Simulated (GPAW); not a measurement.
**MgTe: what the settings do to the optical spectrum**

Aim: to see which settings the spectrum of MgTe depends on, and what each costs.

Calculated with GPAW 26.7.0; DFT, PBE, plane-wave PAW (GPAW data sets), scalar-relativistic, RPA, optical limit.

### Step 1. Set-up

Symmetry: F-43m, No. 216, cubic system. Conventional cell: a = 6.464 Å, b = 6.464 Å, c = 6.464 Å, α = 90.00°, β = 90.00°, γ = 90.00°. Nearest to Te lie 4 Mg at 2.80 Å. Mg has 4 Te at 2.80 Å nearest. Farther neighbours and most contacts between anions are not listed.

As a file:

```xyz
2
Lattice="0.0000 3.2320 3.2320 3.2320 0.0000 3.2320 3.2320 3.2320 0.0000" Properties=species:S:1:pos:R:3 pbc="T T T"
Te    1.6160    1.6160    1.6160
Mg    0.0000    0.0000    0.0000
```

### Step 2. Bands for the response

At the fixed density, many empty bands are solved on the mesh of the response, since the spectrum sums over them.

This step: DFT, PBE, plane-wave PAW (GPAW data sets), scalar-relativistic, bands at fixed density (GPAW 26.7.0).

nscf.py

```python
from ase.dft.bandgap import bandgap
from gpaw import GPAW, FermiDirac

calc = GPAW('gs.gpw').fixed_density(kpts={'size': (9, 9, 9), 'gamma': True}, nbands=64, convergence={'bands': 58},
                                    occupations=FermiDirac(0.001), txt='nscf.txt')
print('gap (eV)', bandgap(calc, output=None)[0])
print('direct gap (eV)', bandgap(calc, direct=True, output=None)[0])
print('top band over the Fermi level (eV)', min(calc.get_eigenvalues(kpt=k)[57] for k in range(len(calc.get_ibz_k_points()))) - calc.get_fermi_level())
calc.write('full.gpw', mode='all')
```

Command:

```sh
OMP_NUM_THREADS=1 python nscf.py
```

Numbers of over 12 decimals in the logs are rounded to 6 here.

The log of the run:

```text
Diagonalizing LCAO Hamiltonian
Converting LCAO to pw mode
convergence criteria:
- Maximum integral of absolute [eigenst]ate change: 4e-08 eV^2 / valence electron
maximum number of iterations: 150

SCF iterations
|iter     |      energy | eigst |  dens |
|iter:   1||             | +4.06 |       |
|iter:   2||             | +2.80 |       |
|iter:   3||             | +1.74 |       |
[...]
|iter:  13||             | -6.90 |       |
|iter:  14||             | -7.24 |       |
|iter:  15||             | -7.51c|       |
SCF steps: 15
  __  _  _
 | _ |_)|_||  |
 |__||  | ||/\| - 26.7.0

Versions:
  Python: 3.12.14
  ASE:    3.29.0
  Numpy:  2.5.5
  Scipy:  1.18.1
  Libxc:  7.0.0

Input parameters:
  mode=PW(ecut=500.0),
  convergence={'bands': 58},
  gpts=array([24, 24, 24]),
  kpts=MonkhorstPack(size=(9, 9, 9), gamma=True),
  maxiter=150,
  nbands=64,
  occupations=Occupations(name='fermi-dirac', width=0.001, fixmagmom=False),
  parallel={},
  xc=XC(name='PBE')

--- standard output ---
gap (eV) 2.431784
direct gap (eV) 2.431784
top band over the Fermi level (eV) 37.169640
```

Elapsed: 83 s, on 1 thread of Arm Neoverse V2, shared host; peak memory 0.22 GiB.

Read-outs, printed or worked out from the files:

| Item | Value |
| --- | --- |
| gap on the k-mesh | 2.432 eV |
| direct gap on the mesh | 2.432 eV |

### Step 3. Dielectric function, RPA

Transitions between filled and empty bands, summed over the zone, give the optical response, so mesh, band count and broadening shape it.

The induced potential is part of this response.

This step: DFT, PBE, plane-wave PAW (GPAW data sets), scalar-relativistic, RPA, optical limit (GPAW 26.7.0).

df.py

```python
from gpaw.response.df import DielectricFunction

df = DielectricFunction('full.gpw', frequencies={'type': 'nonlinear', 'domega0': 0.03, 'omega2': 8},
                        ecut=50,
                        eta=0.15,
                        nbands=58,
                        txt='df.txt')
for direction in ['x']:
    df.get_dielectric_function(xc='RPA', direction=direction, filename=f'df_{direction}.csv')
```

Command:

```sh
OMP_NUM_THREADS=1 python df.py
```

The log of the run:

```text
Using integrator: PointIntegrator
NonLinearFrequencyDescriptor(from 0.000 to 119.164 eV, 555 points)
Nonperiodic BCs:  [False False False]
Using integrator: PointIntegrator
NonLinearFrequencyDescriptor(from 0.000 to 119.164 eV, 555 points)
Nonperiodic BCs:  [False False False]

Calculating chi0 body with:
    Ground state adapter containing:
    Number of spins: 1
    Number of kpoints: 729
    Number of irreducible kpoints: 35
    Number of completely occupied states: 8
    Number of partially occupied states: 8

    Linear response parametrization:
    q_c: [0.0, 0.0, 0.0]
[...]
Calculating chi0 optical extensions with:
    Ground state adapter containing:
    Number of spins: 1
    Number of kpoints: 729
    Number of irreducible kpoints: 35
    Number of completely occupied states: 8
    Number of partially occupied states: 8

    Linear response parametrization:
    Number of frequency points: 555
    Planewave cutoff: 50.0
    Number of bands: 58
    Number of planewaves: 59
    Broadening (eta): 0.15
Integrating chi0 head and wings.

Symmetries of q_c:
    Direct symmetries (Uq -> q): 24
    Indirect symmetries (TUq -> q): 24
In total 48 allowed symmetries.

35 groups of equivalent kpoints. 95.198903% reduction.

Integral kind: spectral function wings
```

The job ended after 9.4 s (1 thread; peak memory 0.29 GiB).

Read-outs, printed or worked out from the files:

| Quantity | Value |
| --- | --- |
| electronic dielectric constant ε∞, mean over x, y and z (by symmetry where fewer were run) | 4.944 |
| main peak of Im epsilon, first axis | 4.696 eV |

Values under the direct gap are tails of Lorentzian lines. Table of Im ε, E ∥ x by photon energy; read off at these points:

```tsv
photon energy (eV)	Im ε, E ∥ x
0.00	0
0.50	0.0250
1.00	0.0549
1.50	0.0988
2.00	0.194
2.50	0.609
3.00	1.57
3.50	2.72
4.00	4.91
4.50	8.30
4.70	10.00
5.00	8.23
5.50	6.06
6.00	4.96
6.50	4.92
7.00	3.87
7.50	3.13
8.00	2.61
8.50	2.35
9.00	1.87
9.50	1.43
10.00	1.15
10.50	1.08
11.00	0.747
11.50	0.468
12.00	0.536
12.50	0.440
13.00	0.430
13.50	0.372
```

The Im ε, E ∥ x has its highest peak at 4.70 eV. 

### Step 4. Scissors of 0.4 eV

A scissors shift moves all empty bands up rigidly, as a cheap stand-in for the quasiparticle correction.

df.py: that of step 3 with these lines changed.

```diff
@@ -6,2 +6,3 @@
                         nbands=58,
+                        eshift=0.4,
                         txt='df.txt')
```

Command:

```sh
OMP_NUM_THREADS=1 python df.py
```

The log of the run:

```text
Using integrator: PointIntegrator
NonLinearFrequencyDescriptor(from 0.000 to 119.164 eV, 555 points)
Nonperiodic BCs:  [False False False]
Using integrator: PointIntegrator
NonLinearFrequencyDescriptor(from 0.000 to 119.164 eV, 555 points)
Nonperiodic BCs:  [False False False]

Calculating chi0 body with:
    Ground state adapter containing:
    Number of spins: 1
    Number of kpoints: 729
    Number of irreducible kpoints: 35
    Number of completely occupied states: 8
    Number of partially occupied states: 8

    Linear response parametrization:
    q_c: [0.0, 0.0, 0.0]
[...]
Calculating chi0 optical extensions with:
    Ground state adapter containing:
    Number of spins: 1
    Number of kpoints: 729
    Number of irreducible kpoints: 35
    Number of completely occupied states: 8
    Number of partially occupied states: 8

    Linear response parametrization:
    Number of frequency points: 555
    Planewave cutoff: 50.0
    Number of bands: 58
    Number of planewaves: 59
    Broadening (eta): 0.15
Integrating chi0 head and wings.

Symmetries of q_c:
    Direct symmetries (Uq -> q): 24
    Indirect symmetries (TUq -> q): 24
In total 48 allowed symmetries.

35 groups of equivalent kpoints. 95.198903% reduction.

Integral kind: spectral function wings
```

It took 9.4 s on 1 thread; peak memory 0.29 GiB.

Read-outs, printed or worked out from the files:

| Item | Value |
| --- | --- |
| electronic dielectric constant ε∞, mean over x, y and z (by symmetry where fewer were run) | 4.679 |
| main peak of Im epsilon, first axis | 5.096 eV |

The runs together. Table of Im ε by photon energy; read off at these points:

```tsv
photon energy (eV)	base run	scissors of 0.4 eV
0.00	0	0
0.50	0.0250	0.0192
1.00	0.0549	0.0413
1.50	0.0988	0.0706
2.00	0.194	0.118
2.50	0.609	0.242
3.00	1.57	0.552
3.50	2.72	1.65
4.00	4.91	3.85
4.50	8.30	6.92
4.70	10.00	8.32
5.00	8.23	9.36
5.08	7.85	9.99
5.50	6.06	7.82
6.00	4.96	6.20
6.50	4.92	5.26
7.00	3.87	4.98
7.50	3.13	3.77
8.00	2.61	3.08
8.50	2.35	2.31
9.00	1.87	2.15
9.50	1.43	1.78
10.00	1.15	1.43
10.50	1.08	1.13
11.00	0.747	0.987
11.50	0.468	0.696
12.00	0.536	0.478
12.50	0.440	0.527
13.00	0.430	0.477
13.50	0.372	0.427
```

ε∞ goes from 4.94 to 4.68 and the main peak goes from 4.70 to 5.10 eV, at about the same cost with the bands' step included (this step alone took 9.4 s, against 9.4 s).

### Step 5. Scissors of 0.8 eV

df.py: that of step 4 with these lines changed.

```diff
@@ -6,3 +6,3 @@
                         nbands=58,
-                        eshift=0.4,
+                        eshift=0.8,
                         txt='df.txt')
```

Command:

```sh
OMP_NUM_THREADS=1 python df.py
```

The log of the run:

```text
Using integrator: PointIntegrator
NonLinearFrequencyDescriptor(from 0.000 to 119.164 eV, 555 points)
Nonperiodic BCs:  [False False False]
Using integrator: PointIntegrator
NonLinearFrequencyDescriptor(from 0.000 to 119.164 eV, 555 points)
Nonperiodic BCs:  [False False False]

Calculating chi0 body with:
    Ground state adapter containing:
    Number of spins: 1
    Number of kpoints: 729
    Number of irreducible kpoints: 35
    Number of completely occupied states: 8
    Number of partially occupied states: 8

    Linear response parametrization:
    q_c: [0.0, 0.0, 0.0]
[...]
Calculating chi0 optical extensions with:
    Ground state adapter containing:
    Number of spins: 1
    Number of kpoints: 729
    Number of irreducible kpoints: 35
    Number of completely occupied states: 8
    Number of partially occupied states: 8

    Linear response parametrization:
    Number of frequency points: 555
    Planewave cutoff: 50.0
    Number of bands: 58
    Number of planewaves: 59
    Broadening (eta): 0.15
Integrating chi0 head and wings.

Symmetries of q_c:
    Direct symmetries (Uq -> q): 24
    Indirect symmetries (TUq -> q): 24
In total 48 allowed symmetries.

35 groups of equivalent kpoints. 95.198903% reduction.

Integral kind: spectral function wings
```

It took 9.4 s on 1 thread; peak memory 0.3 GiB.

Read-outs, printed or worked out from the files:

| Property | Result |
| --- | --- |
| electronic dielectric constant ε∞, mean over x, y and z (by symmetry where fewer were run) | 4.452 |
| main peak of Im epsilon, first axis | 5.496 eV |

The runs together. The Im ε by photon energy; read off at these points:

```tsv
photon energy (eV)	base run	scissors of 0.8 eV
0.00	0	0
0.50	0.0250	0.0152
1.00	0.0549	0.0321
1.50	0.0988	0.0534
2.00	0.194	0.0838
2.50	0.609	0.137
3.00	1.57	0.316
3.50	2.72	0.590
4.00	4.91	1.48
4.50	8.30	4.22
4.70	10.00	3.73
5.00	8.23	8.15
5.50	6.06	10.00
6.00	4.96	7.64
6.50	4.92	5.82
7.00	3.87	5.28
7.50	3.13	5.27
8.00	2.61	3.91
8.50	2.35	3.12
9.00	1.87	2.26
9.50	1.43	2.10
10.00	1.15	1.62
10.50	1.08	1.37
11.00	0.747	1.12
11.50	0.468	0.894
12.00	0.536	0.662
12.50	0.440	0.510
13.00	0.430	0.495
13.50	0.372	0.501
```

ε∞ goes from 4.94 to 4.45 and the main peak goes from 4.70 to 5.50 eV, at about the same cost with the bands' step included (this step alone took 9.4 s, against 9.4 s).

### Step 6. Scissors of 1.2 eV

df.py: that of step 5 with these lines changed.

```diff
@@ -6,3 +6,3 @@
                         nbands=58,
-                        eshift=0.8,
+                        eshift=1.2,
                         txt='df.txt')
```

Command:

```sh
OMP_NUM_THREADS=1 python df.py
```

The log of the run:

```text
Using integrator: PointIntegrator
NonLinearFrequencyDescriptor(from 0.000 to 119.164 eV, 555 points)
Nonperiodic BCs:  [False False False]
Using integrator: PointIntegrator
NonLinearFrequencyDescriptor(from 0.000 to 119.164 eV, 555 points)
Nonperiodic BCs:  [False False False]

Calculating chi0 body with:
    Ground state adapter containing:
    Number of spins: 1
    Number of kpoints: 729
    Number of irreducible kpoints: 35
    Number of completely occupied states: 8
    Number of partially occupied states: 8

    Linear response parametrization:
    q_c: [0.0, 0.0, 0.0]
[...]
Calculating chi0 optical extensions with:
    Ground state adapter containing:
    Number of spins: 1
    Number of kpoints: 729
    Number of irreducible kpoints: 35
    Number of completely occupied states: 8
    Number of partially occupied states: 8

    Linear response parametrization:
    Number of frequency points: 555
    Planewave cutoff: 50.0
    Number of bands: 58
    Number of planewaves: 59
    Broadening (eta): 0.15
Integrating chi0 head and wings.

Symmetries of q_c:
    Direct symmetries (Uq -> q): 24
    Indirect symmetries (TUq -> q): 24
In total 48 allowed symmetries.

35 groups of equivalent kpoints. 95.198903% reduction.

Integral kind: spectral function wings
```

Run time: 9.7 s. Hardware: 1 thread; peak memory 0.3 GiB.

Read-outs, printed or worked out from the files:

```
electronic dielectric constant ε∞, mean over x, y and z (by symmetry where fewer were run) : 4.254
main peak of Im epsilon, first axis                                                        : 5.896 eV
```

The runs together. Table of Im ε by photon energy; read off at these points:

```tsv
photon energy (eV)	base run	scissors of 1.2 eV
0.00	0	0
0.50	0.0250	0.0122
1.00	0.0549	0.0256
1.50	0.0988	0.0418
2.00	0.194	0.0634
2.50	0.609	0.0959
3.00	1.57	0.158
3.50	2.72	0.445
4.00	4.91	0.748
4.50	8.30	1.63
4.70	10.00	2.73
5.00	8.23	3.67
5.50	6.06	8.36
5.92	4.69	10.0
6.00	4.96	9.55
6.50	4.92	7.23
7.00	3.87	5.13
7.50	3.13	5.35
8.00	2.61	5.01
8.50	2.35	3.91
9.00	1.87	3.24
9.50	1.43	2.35
10.00	1.15	2.09
10.50	1.08	1.51
11.00	0.747	1.30
11.50	0.468	1.12
12.00	0.536	0.865
12.50	0.440	0.623
13.00	0.430	0.534
13.50	0.372	0.481
```

ε∞ goes from 4.94 to 4.25 and the main peak goes from 4.70 to 5.90 eV, at about the same cost with the bands' step included (this step alone took 9.7 s, against 9.4 s).

### Step 7. Scissors of 1.6 eV

df.py: that of step 6 with these lines changed.

```diff
@@ -6,3 +6,3 @@
                         nbands=58,
-                        eshift=1.2,
+                        eshift=1.6,
                         txt='df.txt')
```

Command:

```sh
OMP_NUM_THREADS=1 python df.py
```

The log of the run:

```text
Using integrator: PointIntegrator
NonLinearFrequencyDescriptor(from 0.000 to 119.164 eV, 555 points)
Nonperiodic BCs:  [False False False]
Using integrator: PointIntegrator
NonLinearFrequencyDescriptor(from 0.000 to 119.164 eV, 555 points)
Nonperiodic BCs:  [False False False]

Calculating chi0 body with:
    Ground state adapter containing:
    Number of spins: 1
    Number of kpoints: 729
    Number of irreducible kpoints: 35
    Number of completely occupied states: 8
    Number of partially occupied states: 8

    Linear response parametrization:
    q_c: [0.0, 0.0, 0.0]
[...]
Calculating chi0 optical extensions with:
    Ground state adapter containing:
    Number of spins: 1
    Number of kpoints: 729
    Number of irreducible kpoints: 35
    Number of completely occupied states: 8
    Number of partially occupied states: 8

    Linear response parametrization:
    Number of frequency points: 555
    Planewave cutoff: 50.0
    Number of bands: 58
    Number of planewaves: 59
    Broadening (eta): 0.15
Integrating chi0 head and wings.

Symmetries of q_c:
    Direct symmetries (Uq -> q): 24
    Indirect symmetries (TUq -> q): 24
In total 48 allowed symmetries.

35 groups of equivalent kpoints. 95.198903% reduction.

Integral kind: spectral function wings
```

Wall time 9.5 s (1 thread); peak memory 0.3 GiB.

Numbers from this step:

```
electronic dielectric constant ε∞, mean over x, y and z (by symmetry where fewer were run) : 4.079
main peak of Im epsilon, first axis                                                        : 6.299 eV
```

The runs together. The Im ε by photon energy; read off at these points:

```tsv
photon energy (eV)	base run	scissors of 1.6 eV
0.00	0	0
0.50	0.0250	0.0100
1.00	0.0549	0.0209
1.50	0.0988	0.0336
2.00	0.194	0.0497
2.50	0.609	0.0723
3.00	1.57	0.108
3.50	2.72	0.182
4.00	4.91	0.610
4.50	8.30	1.10
4.70	10.00	1.67
5.00	8.23	2.08
5.50	6.06	3.78
6.00	4.96	8.27
6.28	5.28	10.0
6.50	4.92	8.98
7.00	3.87	6.42
7.50	3.13	4.76
8.00	2.61	5.24
8.50	2.35	4.38
9.00	1.87	3.59
9.50	1.43	3.16
10.00	1.15	2.49
10.50	1.08	2.01
11.00	0.747	1.48
11.50	0.468	1.24
12.00	0.536	1.13
12.50	0.440	0.834
13.00	0.430	0.545
13.50	0.372	0.549
```

ε∞ goes from 4.94 to 4.08 and the main peak goes from 4.70 to 6.30 eV, at about the same cost with the bands' step included (this step alone took 9.5 s, against 9.4 s).

### Step 8. Scissors of 2 eV

The gap is opened by hand; the transitions move up and the static response falls.

df.py: that of step 7 with these lines changed.

```diff
@@ -6,3 +6,3 @@
                         nbands=58,
-                        eshift=1.6,
+                        eshift=2.0,
                         txt='df.txt')
```

Command:

```sh
OMP_NUM_THREADS=1 python df.py
```

The log of the run:

```text
Using integrator: PointIntegrator
NonLinearFrequencyDescriptor(from 0.000 to 119.164 eV, 555 points)
Nonperiodic BCs:  [False False False]
Using integrator: PointIntegrator
NonLinearFrequencyDescriptor(from 0.000 to 119.164 eV, 555 points)
Nonperiodic BCs:  [False False False]

Calculating chi0 body with:
    Ground state adapter containing:
    Number of spins: 1
    Number of kpoints: 729
    Number of irreducible kpoints: 35
    Number of completely occupied states: 8
    Number of partially occupied states: 8

    Linear response parametrization:
    q_c: [0.0, 0.0, 0.0]
[...]
Calculating chi0 optical extensions with:
    Ground state adapter containing:
    Number of spins: 1
    Number of kpoints: 729
    Number of irreducible kpoints: 35
    Number of completely occupied states: 8
    Number of partially occupied states: 8

    Linear response parametrization:
    Number of frequency points: 555
    Planewave cutoff: 50.0
    Number of bands: 58
    Number of planewaves: 59
    Broadening (eta): 0.15
Integrating chi0 head and wings.

Symmetries of q_c:
    Direct symmetries (Uq -> q): 24
    Indirect symmetries (TUq -> q): 24
In total 48 allowed symmetries.

35 groups of equivalent kpoints. 95.198903% reduction.

Integral kind: spectral function wings
```

The job ended after 9.3 s (1 thread; peak memory 0.29 GiB).

Numbers from this step:

```
electronic dielectric constant ε∞, mean over x, y and z (by symmetry where fewer were run) : 3.924
main peak of Im epsilon, first axis                                                        : 6.696 eV
```

The runs together. The Im ε by photon energy; read off at these points:

```tsv
photon energy (eV)	base run	scissors of 2 eV
0.00	0	0
0.50	0.0250	0.00834
1.00	0.0549	0.0173
1.50	0.0988	0.0275
2.00	0.194	0.0401
2.50	0.609	0.0567
3.00	1.57	0.0807
3.50	2.72	0.120
4.00	4.91	0.213
4.50	8.30	0.624
4.70	10.00	0.596
5.00	8.23	1.59
5.50	6.06	2.77
6.00	4.96	4.97
6.50	4.92	8.38
6.71	5.23	10.1
7.00	3.87	8.33
7.50	3.13	6.14
8.00	2.61	5.03
8.50	2.35	5.02
9.00	1.87	4.00
9.50	1.43	3.25
10.00	1.15	2.72
10.50	1.08	2.44
11.00	0.747	1.95
11.50	0.468	1.49
12.00	0.536	1.21
12.50	0.440	1.13
13.00	0.430	0.789
13.50	0.372	0.496
```

ε∞ goes from 4.94 to 3.92 and the main peak goes from 4.70 to 6.70 eV, at about the same cost with the bands' step included (this step alone took 9.3 s, against 9.4 s).

### Step 9. The ladder

Times include the step that made the bands; memory is that of the last step alone.

Times are for 1 thread of Arm Neoverse V2, shared host. The runs compared:

```tsv
no.	run	electronic dielectric constant ε∞, mean over x, y and z (by symmetry where fewer were run)	main peak of Im epsilon, first axis (eV)	time	memory (GiB)
1	dielectric function, RPA	4.944	4.696	93 s	0.29
2	scissors of 0.4 eV	4.679	5.096	93 s	0.29
3	scissors of 0.8 eV	4.452	5.496	93 s	0.3
4	scissors of 1.2 eV	4.254	5.896	93 s	0.3
5	scissors of 1.6 eV	4.079	6.299	93 s	0.3
6	scissors of 2 eV	3.924	6.696	93 s	0.29
```

### Step 10. Results

| Item | Value |
| --- | --- |
| electronic dielectric constant ε∞, mean over x, y and z (by symmetry where fewer were run) (RPA) | 4.94 |
| main peak of Im epsilon, first axis | 4.70 eV |

In words: ε∞ moves most in “scissors of 2 eV” (-21 %), “scissors of 1.6 eV” (-17 %) and “scissors of 1.2 eV” (-14 %). On the mesh the gap is 2.43 eV and the least direct gap 2.43 eV. Across the runs of step 9 the electronic dielectric constant ε∞, mean over x, y and z (by symmetry where fewer were run) runs from 3.92 (scissors of 2 eV) to 4.94 (dielectric function, RPA). Excitons and phonon-assisted transitions are missing; PBE gaps are as a rule too small, which pulls the onset down and ε∞ up. Spin-orbit coupling is left out although heavy atoms are present. The sum runs over mesh points, so small or evenly spaced maxima can still be ripples of the mesh.

[Machine, clock and banner lines and Python warnings are left out of the logs.]

[Logs are printed without paths, hosts, clocks, repeated set-up lines and the standing remarks that a program may print on its own settings, such as how far it seeks lower states.]

[Hosts, paths, dates, database ids (printed as entryN), source tags and the programs' standing remarks are cut or masked in the printed files.]
